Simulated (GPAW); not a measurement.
Two runs on Ga2O3 (R-3c).

```cif
data_structure
_symmetry_space_group_name_H-M 'P 1'
_symmetry_Int_Tables_number 1
_cell_length_a 5.3317
_cell_length_b 5.3317
_cell_length_c 5.3317
_cell_angle_alpha 55.894
_cell_angle_beta 55.894
_cell_angle_gamma 55.894
_cell_volume 96.97
loop_
_atom_site_label
_atom_site_type_symbol
_atom_site_fract_x
_atom_site_fract_y
_atom_site_fract_z
_atom_site_occupancy
Ga1 Ga 0.85559 0.85559 0.85559 1
Ga2 Ga 0.64441 0.64441 0.64441 1
Ga3 Ga 0.14441 0.14441 0.14441 1
Ga4 Ga 0.35559 0.35559 0.35559 1
O5 O 0.75000 0.44683 0.05317 1
O6 O 0.44683 0.05317 0.75000 1
O7 O 0.05317 0.75000 0.44683 1
O8 O 0.25000 0.55317 0.94683 1
O9 O 0.94683 0.25000 0.55317 1
O10 O 0.55317 0.94683 0.25000 1
```

The cell and positions are those that the Materials Project relaxed with its own functionals (PBE, PBE+U or r2SCAN), kept fixed. This is not the form that Ga2O3 usually takes at ambient conditions.

The first (GPAW, G0W0 on PBE, PAW, 4×4×4 mesh, 157 bands, screening to 80 eV, Godby-Needs plasmon pole) moved the gap on the mesh from 2.85 eV to 4.70 eV.

What gap does the second give (GPAW, G0W0 on PBE, PAW, 4×4×4 mesh, 157 bands, screening to 80 eV, multipole)?

4.70 eV, that is −0.002 eV from the first. These two treatments agree here; that need not hold for other pole counts or grids.

These stock PAW sets were not made for GW; the filled d or f shell of Ga lies in the frozen core, which bears on start and correction.

In the G0W0 run levels were corrected at 2 k points alone, so a gap called «on the mesh» is the least over those, and an edge elsewhere would be missed.

Measured cost of this study's runs, whether or not they are used above (GPAW, PBE, Ga2O3, 10 atoms, k-mesh 4×4×4, cutoff 600 eV), all on 4 MPI ranks of AMD EPYC 7571, shared host:

| run | bands | screening cutoff | frequencies | wall time |
| --- | --- | --- | --- | --- |
| states at fixed density | 167 | – | – | 3.2 min |
| G0W0 | 157 | 80 eV | plasmon pole | 12 min |
| G0W0 | 157 | 80 eV | – | 14 min |

Each time is that of one step. Some steps read the files of earlier runs, which need not all be listed here.

[Paths, hosts, dates, memory and timing lines, banners, echoed tables and standing remarks are left out of the program output.]

[Logs are printed without paths, hosts, clocks, repeated set-up lines and the standing remarks that a program may print on its own settings, such as how far it seeks lower states.]

[Runs of the session that timed out or met a known fault of the program may be left out.]

[Hosts, paths, dates, database ids (printed as entryN), source tags and the programs' standing remarks are cut or masked in the printed files.]
